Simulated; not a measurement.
# ZrSe2: optical spectrum from first principles

Aim: the dielectric function of ZrSe2, and the optical constants that follow from it. The cell comes from an older database entry, whose edges can differ from later determinations, mostly by under a per cent.

Calculated with an electronic-structure code; DFT, PBE, plane-wave PAW, default files, scalar-relativistic, independent-particle optical response without local fields.

The database entry behind the starting cell differs from later determinations by our own check (c about 0.8 % long), so it need not match the best structure at ambient conditions.

## Step 1: The structure

The structure is trigonal, space group P-3m1 (No. 164). The conventional cell has a = 3.798 Å, b = 3.798 Å, c = 6.192 Å, α = 90.00°, β = 90.00°, γ = 120.00°. Nearest to Zr lie 6 Se at 2.68 Å. Nearest to Se lie 3 Zr at 2.68 Å. Farther neighbours and most contacts between anions are not listed.

## Step 2: Ground state and bands

First the ground state: is it a metal or has it a gap?

This step: DFT, PBE, plane-wave PAW, default files, scalar-relativistic, ground state.

Input file input.yaml:

```yaml
crystal:
  lattice:
    - [3.798, 0.0, 0.0]
    - [-1.899, 3.2891644836, 0.0]
    - [0.0, 0.0, 6.192]
  atoms:
    - { symbol: Zr, position: [0.0, 0.0, 0.0] }
    - { symbol: Se, position: [0.6666666667, 0.3333333333, 0.75] }
    - { symbol: Se, position: [0.3333333333, 0.6666666667, 0.25] }
kpoints:
  mp_grid: { grid: [7, 7, 4] }
  band_path:
    path:
      - [[0.0, 0.0, 0.0], [0.5, 0.0, 0.0], [0.33333333, 0.33333333, 0.0], [0.0, 0.0, 0.0], [0.0, 0.0, 0.5], [0.5, 0.0, 0.5], [0.33333333, 0.33333333, 0.5], [0.0, 0.0, 0.5]]
      - [[0.5, 0.0, 0.5], [0.5, 0.0, 0.0]]
      - [[0.33333333, 0.33333333, 0.0], [0.33333333, 0.33333333, 0.5]]
    npoints: 6
scf:
  occupations: { method: fermi_dirac, width: 0.05 }
  n_extra_bands: 7
hamiltonian:
  xc: pbe
  pseudopotentials: { kind: paw }
output:
  forces: true
  stress: true
  populations: true
  write_bands: true
  write_density: true
  write_potential: true
  elf: true
  volumetric_format: npy
```

Started as:

```bash
$ dft run input.yaml --threads 4 --pin off --max-ram 8192MiB --backend cpu --events-out ev --progress --plain --runs-dir out
```

Numbers of over 12 decimals in the logs are rounded to 6 here.

Output:

```text
scf.n_extra_bands = 7 over 22 filled bands (N_el = 44.0): the run solves 29 bands
Engine: dft, x86_64-unknown-linux-gnu
Pseudopotentials: kind: paw
Pseudopotential: Zr, paw, valence charge 12, recommended cutoff 420 eV (normal), Zr.paw
Pseudopotential: Se, paw, valence charge 16, recommended cutoff 420 eV (normal), Se.paw
Functional definition: PBE
  parameter kappa = 0.804
  parameter beta = 0.066725
  exchange = pbe_x(kappa = kappa, mu = beta*pi^2/3)
  correlation = pbe_c(beta = beta)
Crystal: 3 atoms, lattice volume = 77.352 Å³
Basis set: ecut = 420 eV, 1521 PW (Γ), exchange–correlation on 54×54×90 points (8 copies of the dense FFT grid, shifted against one another)
Bands: 29, of which v1, the nominal top of the filled ones, is band 22 counted from 1 (21 counted from 0)
Symmetry: 12 space group operations
Space group: P-3m1 (ITA 164), of the structure as read, at distance tolerance 4.3e-5 Å
k-points: 28 of 196
Non-local potential: Zr, projectors of the file, l = 0: 3, l = 1: 2, l = 2: 2, l = 3: 2
Non-local potential: Se, projectors of the file, l = 0: 2, l = 1: 2, l = 2: 3, l = 3: 1
PAW form: soft (Blöchl's): semilocal exchange-correlation on the pseudo side does not see the compensation charge
PAW one-centre angular grid: Zr, 590 points (default); XC on 64 Gauss nodes
PAW one-centre angular grid: Se, 590 points (default); XC on 64 Gauss nodes
Initial density: superposition of atomic densities (neutral atoms: chi_scale 0, normalization atom), corrected by the library's trained network
Initial wavefunctions: pseudopotential atomic-orbital guess
Functional: x = pbe(κ = 0.804, μ = 0.219515), c = pbe(β = 0.066725)
SCF iter   1: F=—  HF=-15126.033307 eV  |F-HF|=—  |Δ(HF+E_count)|=         —  Δρ=1.16e-3  dr2=8.31e-4  ethr=1.77e-3  ⟨swp⟩=5.9  Hψ=3399  notcnv=0  defer=7
preconditioner: auto → Resta (q_TF=auto, 2.483 Å⁻¹)  ε∞=4.5  [insulator: Δε(μ)=0.439 eV  Ē_g=9.030 eV  σ=0.050 eV  W_gap=0.97  n_scr=22 (ndim 8)  ℏωp=16.9 eV  f_vac=0.068  D(μ)=0.03/eV (n_scr^D=0)  ε∞_Penn≈4.5]
SCF iter   2: F=—  HF=-15126.033267 eV  |F-HF|=—  |Δ(HF+E_count)|=   4.05e-5  Δρ=6.31e-4  dr2=2.25e-4  ethr=1.89e-6  ⟨swp⟩=2.0  Hψ=1626  notcnv=0  defer=7
SCF iter   3: F=—  HF=-15126.033456 eV  |F-HF|=—  |Δ(HF+E_count)|=   1.89e-4  Δρ=2.22e-4  dr2=8.05e-5  ethr=5.11e-7  ⟨swp⟩=2.0  Hψ=1352  notcnv=0  defer=7
SCF iter   4: F=—  HF=-15126.033442 eV  |F-HF|=—  |Δ(HF+E_count)|=   1.39e-5  Δρ=8.75e-5  dr2=6.38e-6  ethr=1.83e-7  ⟨swp⟩=3.0  Hψ=1384  notcnv=0  defer=7
SCF iter   5: F=—  HF=-15126.033448 eV  |F-HF|=—  |Δ(HF+E_count)|=   6.28e-6  Δρ=2.64e-5  dr2=7.54e-7  ethr=1.45e-8  ⟨swp⟩=2.0  Hψ=1352  notcnv=0  defer=7
SCF iter   6: F=—  HF=-15126.033448 eV  |F-HF|=—  |Δ(HF+E_count)|=   6.59e-7  Δρ=1.38e-5  dr2=2.45e-7  ethr=1.71e-9  ⟨swp⟩=2.0  Hψ=1352  notcnv=0  defer=7
SCF iter   7: F=-15126.033448 eV  HF=-15126.033448 eV  |F-HF|=9.69e-9  |Δ(HF+E_count)|=   1.72e-8  Δρ=3.45e-6  dr2=8.01e-9  ethr=2.27e-10  ⟨swp⟩=11.6  Hψ=5603  notcnv=0
SCF 1 converged in 7 iterations: F = -15126.033448 eV  dr2 = 8.01e-9
  greatest PAW one-centre occupation: 1.000 electrons in one spin orbital (limit 2), on the Se atom at site 2 (counted from 0), in its partial waves of l = 2
NSCF: frozen V_eff on 57 k-points
SCF converged after 7 iterations
Free energy (F): -15126.033448 eV
Harris-Foulkes:  -15126.033448 eV  (|F-HF|=9.69e-9)
Internal energy: -15126.033022 eV  (E = F + TS)
E sigma→0 (E₀):  -15126.033235 eV
Entropy (-TS):   -0.000426 eV (-0.142 meV/atom)
Fermi energy:    8.894163 eV
--- Per-component energies (eV) ---
  E_band       = -897.754691
  E_kinetic    = 570.701880
  E_local      = -5900.139558  (includes V_loc(G=0)·N_el)
  E_nonlocal   = -1114.180375
  E_hartree    = 2787.464666
  E_xc         = -371.380355
  E_vxc        = -388.904244  (∫ρ·V_xc dr)
  E_paw        = -6775.196687  (= ΣΔE_a)
  E_vpaw       = 359.836332  (= ΣTr[D̂ρ^β])
  E_aug_tail   = -0.001166  (compensation charges beyond the density's cutoff)
  E_ewald      = -4323.301427
  E_smearing   = -0.000426  (= −TS)
  E_closure    = 0.000000  (closes the sum)
  Σ components = -15126.033448   (vs F -15126.033448, Δ=0.00e0)
--- Forces (eV/Å), atoms counted from 1 ---
  atom   1  Zr     0.00000000    -0.00000000     0.00000000
  atom   2  Se     0.00000000    -0.00000000    -0.27971245
  atom   3  Se     0.00000000     0.00000000     0.27971245
  max |Σ_I F_I| component: 6.94e-18 eV/Å
--- Stress (GPa, compression-positive) ---
        1.411006      -0.000000       0.000000
        0.000000       1.411006      -0.000000
        0.000000      -0.000000       3.048132
  P = ⅓ Tr σ = 1.9567 GPa (19.567 kbar)
--- Band table (eV; the first three rows and the last of 28) ---
  k-point 0: bands = [... 18 lower, 5.9768, 8.6502, 8.6502, 8.7040, 9.7557, 9.7557, 10.2877, 13.0398, ... 3 higher]
  k-point 1: bands = [... 18 lower, 5.9997, 7.6991, 8.5665, 8.5665, 9.7423, 9.7423, 10.5649, 13.2298, ... 3 higher]
  k-point 2: bands = [... 18 lower, 6.0234, 6.6543, 8.4855, 8.4855, 9.7285, 9.7285, 10.6667, 13.4316, ... 3 higher]
  k-point 27: bands = [... 18 lower, 5.7450, 6.2305, 6.7322, 6.9001, 10.3459, 10.7049, 11.2361, 13.1013, ... 3 higher]
--- Löwdin populations: 3 sites ---
  site symbol       q [e]
     0     Zr     11.2597
     1     Se     16.3075
     2     Se     16.3075
  spilling = 0.002845 (of n_electrons = 44.000000)
```

Wall time 2 s (4 threads of Intel Xeon Platinum 8259CL at 2.50GHz (Skylake/Cascade Lake), shared host); peak memory 0.66 GiB; 6.6 s of CPU time.

This step gave:

```
free energy                  : -15126.0334 eV
Fermi energy                 : 8.894 eV
gap by band count            : 0.4290 eV
electrons                    : 44
symmetry operations          : 12
pressure                     : 1.957 GPa
volume                       : 77.35 Å³
gap on the path              : 0.3722 eV
least direct gap on the path : 1.052 eV
```

There is a gap, 0.37 eV on the path, so no carriers' term is needed. The cell is left with a pressure of 2.0 GPa and forces up to 0.28 eV/Å, as it stands unrelaxed at this level.

Electronic bands along the path, in eV, zero at the Fermi level; v1 is the highest filled band, c1 the lowest empty one:

```csv
point,v4,v3,v2,v1,c1,c2,c3,c4
Γ,-2.92,-0.24,-0.24,-0.19,0.86,0.86,1.39,4.15
halfway,-2.90,-2.69,-1.30,-0.82,0.69,1.92,2.12,4.04
M,-2.86,-2.69,-2.32,-1.55,0.38,2.32,2.66,4.67
halfway,-2.75,-2.61,-2.57,-2.00,1.17,2.31,2.47,4.02
K,-3.74,-2.50,-2.50,-1.93,1.50,2.41,2.41,3.89
halfway,-3.28,-2.58,-2.00,-0.92,1.08,1.81,2.41,3.50
Γ,-2.92,-0.24,-0.24,-0.19,0.86,0.86,1.39,4.15
halfway,-2.89,-1.20,-0.33,-0.33,0.85,0.85,1.67,4.34
A,-2.87,-2.24,-0.41,-0.41,0.83,0.83,1.77,4.54
halfway,-2.72,-2.46,-1.27,-1.19,0.63,2.00,2.50,3.51
L,-2.87,-2.71,-1.24,-1.17,0.18,2.32,2.65,4.30
halfway,-2.79,-2.74,-2.13,-1.54,0.87,2.29,2.37,4.03
H,-3.54,-2.54,-2.19,-2.19,1.57,2.02,2.02,4.68
halfway,-2.75,-2.22,-2.04,-1.17,1.27,1.47,2.67,3.71
A,-2.87,-2.24,-0.41,-0.41,0.83,0.83,1.77,4.54
jump to L,-2.87,-2.71,-1.24,-1.17,0.18,2.32,2.65,4.30
halfway,-2.79,-2.73,-1.72,-1.39,0.32,2.32,2.66,4.57
M,-2.86,-2.69,-2.32,-1.55,0.38,2.32,2.66,4.67
jump to K,-3.74,-2.50,-2.50,-1.93,1.50,2.41,2.41,3.89
halfway,-3.77,-2.34,-2.34,-2.21,1.54,2.19,2.19,4.27
H,-3.54,-2.54,-2.19,-2.19,1.57,2.02,2.02,4.68
```

Valence density in the ac plane at fractional y = 0.000, with atoms of Zr within 0.2 Å of it. It is the smooth field of the valence electrons, not physical close to the nuclei.

Values in e/Å³, 22 rows by 14 columns, each cell a mean:
```
3.7 3.9 2.8 1.0 0.3 0.2 0.1 0.1 0.2 0.2 0.4 1.5 3.2 3.9
3.4 3.0 1.8 0.6 0.3 0.2 0.2 0.2 0.2 0.2 0.3 0.9 2.1 3.1
1.4 1.1 0.7 0.3 0.2 0.2 0.3 0.3 0.2 0.2 0.3 0.4 0.8 1.2
0.3 0.3 0.2 0.2 0.2 0.3 0.3 0.3 0.3 0.3 0.2 0.2 0.2 0.3
0.1 0.1 0.1 0.2 0.2 0.3 0.4 0.4 0.4 0.3 0.2 0.2 0.1 0.1
0.1 0.1 0.1 0.1 0.2 0.3 0.4 0.4 0.3 0.3 0.2 0.1 0.1 0.1
0.0 0.1 0.1 0.1 0.2 0.2 0.3 0.3 0.3 0.2 0.2 0.1 0.1 0.1
0.0 0.0 0.0 0.1 0.1 0.1 0.2 0.2 0.2 0.1 0.1 0.1 0.0 0.0
0.0 0.0 0.0 0.0 0.1 0.1 0.1 0.1 0.1 0.1 0.1 0.0 0.0 0.0
0.0 0.0 0.0 0.0 0.0 0.1 0.1 0.1 0.1 0.0 0.0 0.0 0.0 0.0
0.0 0.0 0.0 0.0 0.0 0.0 0.0 0.0 0.0 0.0 0.0 0.0 0.0 0.0
0.0 0.0 0.0 0.0 0.0 0.0 0.1 0.1 0.1 0.0 0.0 0.0 0.0 0.0
0.0 0.0 0.0 0.0 0.1 0.1 0.1 0.1 0.1 0.1 0.1 0.0 0.0 0.0
0.0 0.0 0.0 0.1 0.1 0.1 0.2 0.2 0.2 0.1 0.1 0.1 0.0 0.0
0.0 0.0 0.1 0.1 0.1 0.2 0.3 0.3 0.2 0.2 0.1 0.1 0.1 0.0
0.1 0.1 0.1 0.1 0.2 0.3 0.3 0.4 0.3 0.3 0.2 0.1 0.1 0.1
0.1 0.1 0.1 0.2 0.2 0.3 0.4 0.4 0.4 0.3 0.2 0.2 0.1 0.1
0.3 0.2 0.2 0.2 0.2 0.3 0.3 0.4 0.3 0.3 0.2 0.2 0.2 0.2
1.0 0.8 0.5 0.3 0.2 0.3 0.3 0.3 0.3 0.2 0.2 0.3 0.5 0.8
2.9 2.4 1.4 0.5 0.3 0.2 0.2 0.2 0.2 0.2 0.3 0.7 1.6 2.5
3.9 3.8 2.6 0.9 0.3 0.2 0.2 0.2 0.2 0.2 0.4 1.3 3.0 3.9
3.1 3.9 3.1 1.1 0.3 0.2 0.1 0.1 0.1 0.2 0.4 1.7 3.5 3.7
```
Atoms in or near the plane, at fractional coordinates: Zr at (0.00, 0.00).

Electrostatic potential energy in the ac plane at fractional y = 0.000, with atoms of Zr within 0.2 Å of it. With pseudopotentials it is smooth inside the atoms' cores, unlike the true potential.

Ten even steps from '0' (-62 eV) to '9' (14 eV), each cell a mean:
```
00268999987510
12478999998631
55788999998865
78899999999888
89999998999998
99999998999999
99999999999999
99999999999999
99999999999999
99999999999999
99999999999999
99999999999999
99999999999999
99999999999999
99999999999999
99999999999999
99999998999999
88899999999988
66789999998876
23578999998742
00268999988520
00158999987410
```
Atoms in or near the plane, at fractional coordinates: Zr at (0.00, 0.00).

## Step 3: Spectrum

With the density converged, the vertical transitions are summed over the zone.

This step: DFT, PBE, plane-wave PAW, default files, scalar-relativistic, independent-particle optical response without local fields.

input.yaml, the sections that differ from step 2:

```yaml
kpoints:
  mp_grid: { grid: [7, 7, 4] }
scf:
  occupations: { method: fixed }
output:
  optics:
    e_range: [0, 20]
    de: 0.05
    sigma: 0.15
    nscf_kmesh: { grid: [9, 9, 4] }
    bands: { spectra_wanted_up_to: 20 }
# crystal, hamiltonian: as in step 2
```

Output:

```text
[...]
Crystal: 3 atoms, lattice volume = 77.352 Å³
Basis set: ecut = 420 eV, 1521 PW (Γ)
Bands: 27, of which v1, the nominal top of the filled ones, is band 22 counted from 1 (21 counted from 0)
Symmetry: 12 space group operations
[...]
k-points: 28 of 196
[...]
SCF iter   1: F=—  HF=-15126.033362 eV  |F-HF|=—  |Δ(HF+E_count)|=         —  Δρ=1.17e-3  dr2=8.58e-4  ethr=1.77e-3  ⟨swp⟩=4.0  Hψ=2714  notcnv=0  defer=45
[...]
SCF iter  10: F=-15126.033388 eV  HF=-15126.033388 eV  |F-HF|=1.82e-12  |Δ(HF+E_count)|=  6.91e-11  Δρ=3.46e-8  dr2=1.45e-12  ethr=1.00e-12  ⟨swp⟩=8.0  Hψ=2267  notcnv=0
SCF 1 converged in 10 iterations: F = -15126.033388 eV  dr2 = 1.45e-12
[...]
NSCF: frozen V_eff on 43 k-points
[...]
output.optics: what the bands over the 61 summed would add to eps1, eps2 and the energy-loss function is held between a lower and an upper bound (6 Lanczos steps). eps1, eps2 and their loss function (loss_summed_bands) are given on every row as the summed bands alone make them. Along an axis, on a row where the two bounds hold the loss function to about 1 % of the greater of itself and 0.5 % of |1/eps|, its cell (loss_completed) is given, with the completed eps1 and eps2 that it is formed of (a cell that is left empty reads nan in the table and null in the record). The two bounds hold it so along every axis on all 401 rows up to 20.000 eV. [rest of the remark cut]
SCF converged after 10 iterations
Free energy (F): -15126.033388 eV
[...]
Internal energy: -15126.033388 eV  (E = F + TS)
E sigma→0 (E₀):  -15126.033388 eV
Fermi energy:    8.704304 eV
[...]
--- Band table (eV; the first three rows and the last of 28) ---
  k-point 0: bands = [... 18 lower, 5.9768, 8.6503, 8.6503, 8.7043, 9.7553, 9.7553, 10.2874, 13.0397, ... 1 higher]
  k-point 1: bands = [... 18 lower, 5.9996, 7.6993, 8.5667, 8.5667, 9.7420, 9.7420, 10.5646, 13.2296, ... 1 higher]
  k-point 2: bands = [... 18 lower, 6.0234, 6.6546, 8.4857, 8.4857, 9.7281, 9.7281, 10.6664, 13.4315, ... 1 higher]
  k-point 27: bands = [... 18 lower, 5.7450, 6.2306, 6.7323, 6.9003, 10.3456, 10.7047, 11.2357, 13.1011, ... 1 higher]
```

Run time: 74 s. Hardware: 4 threads; peak memory 1.3 GiB; 4.8 min of CPU time.

This step gave:

```
electronic dielectric constant ε∞, mean over x, y and z (by symmetry where fewer were run)                                                          : 14.20
absorption onset, first axis (α over 10⁴ cm⁻¹, or the direct gap if that lies higher)                                                               : 1.051 eV
main peak of Im epsilon, first axis                                                                                                                 : 1.926 eV
photocurrent from vertical transitions in a film 500 nm thick on a perfect mirror (two passes), AM1.5G, no front reflection, all carriers collected : 45.42 mA/cm²
least direct gap on the mesh                                                                                                                        : 1.051 eV
bands summed                                                                                                                                        : 61
spectra valid up to                                                                                                                                 : 29.40 eV
program's estimate of the k-sum error in Im epsilon                                                                                                 : 0.06 %
electrons in the f-sum                                                                                                                              : 23.17
```

The Im ε has structure finer than the step of the table below, so its rows give means over 1 eV, whole bins alone (the curve runs from 0 to 20 eV). Peaks (eV: height): E ∥ x or y 1.9: 30.1, 5.0: 11.5; E ∥ z 1.6: 8.92, 4.9: 10.4, 5.7: 10.5, 7.5: 7.68, 8.4: 6.68.

Table of Im ε by photon energy; means over each step:

```csv
photon energy (eV),E ∥ x or y,E ∥ z
1,4.03,2.22
2,20.8,6.83
3,4.67,3.52
4,8.42,5.91
5,11.0,9.34
6,7.05,8.43
7,3.97,6.27
8,3.48,6.21
9,4.02,4.08
10,2.59,2.28
11,2.30,2.36
12,2.48,2.44
13,1.76,2.44
14,1.33,1.14
15,0.982,0.781
16,0.528,0.555
17,0.383,0.497
18,0.292,0.369
19,0.249,0.257
```

(Part 1 of 2 ends here.)

[Logs are printed without paths, hosts, clocks, repeated set-up lines and the standing remarks that a program may print on its own settings, such as how far it seeks lower states.]

[Hosts, paths, dates, database ids (printed as entryN), source tags and the programs' standing remarks are cut or masked in the printed files.]
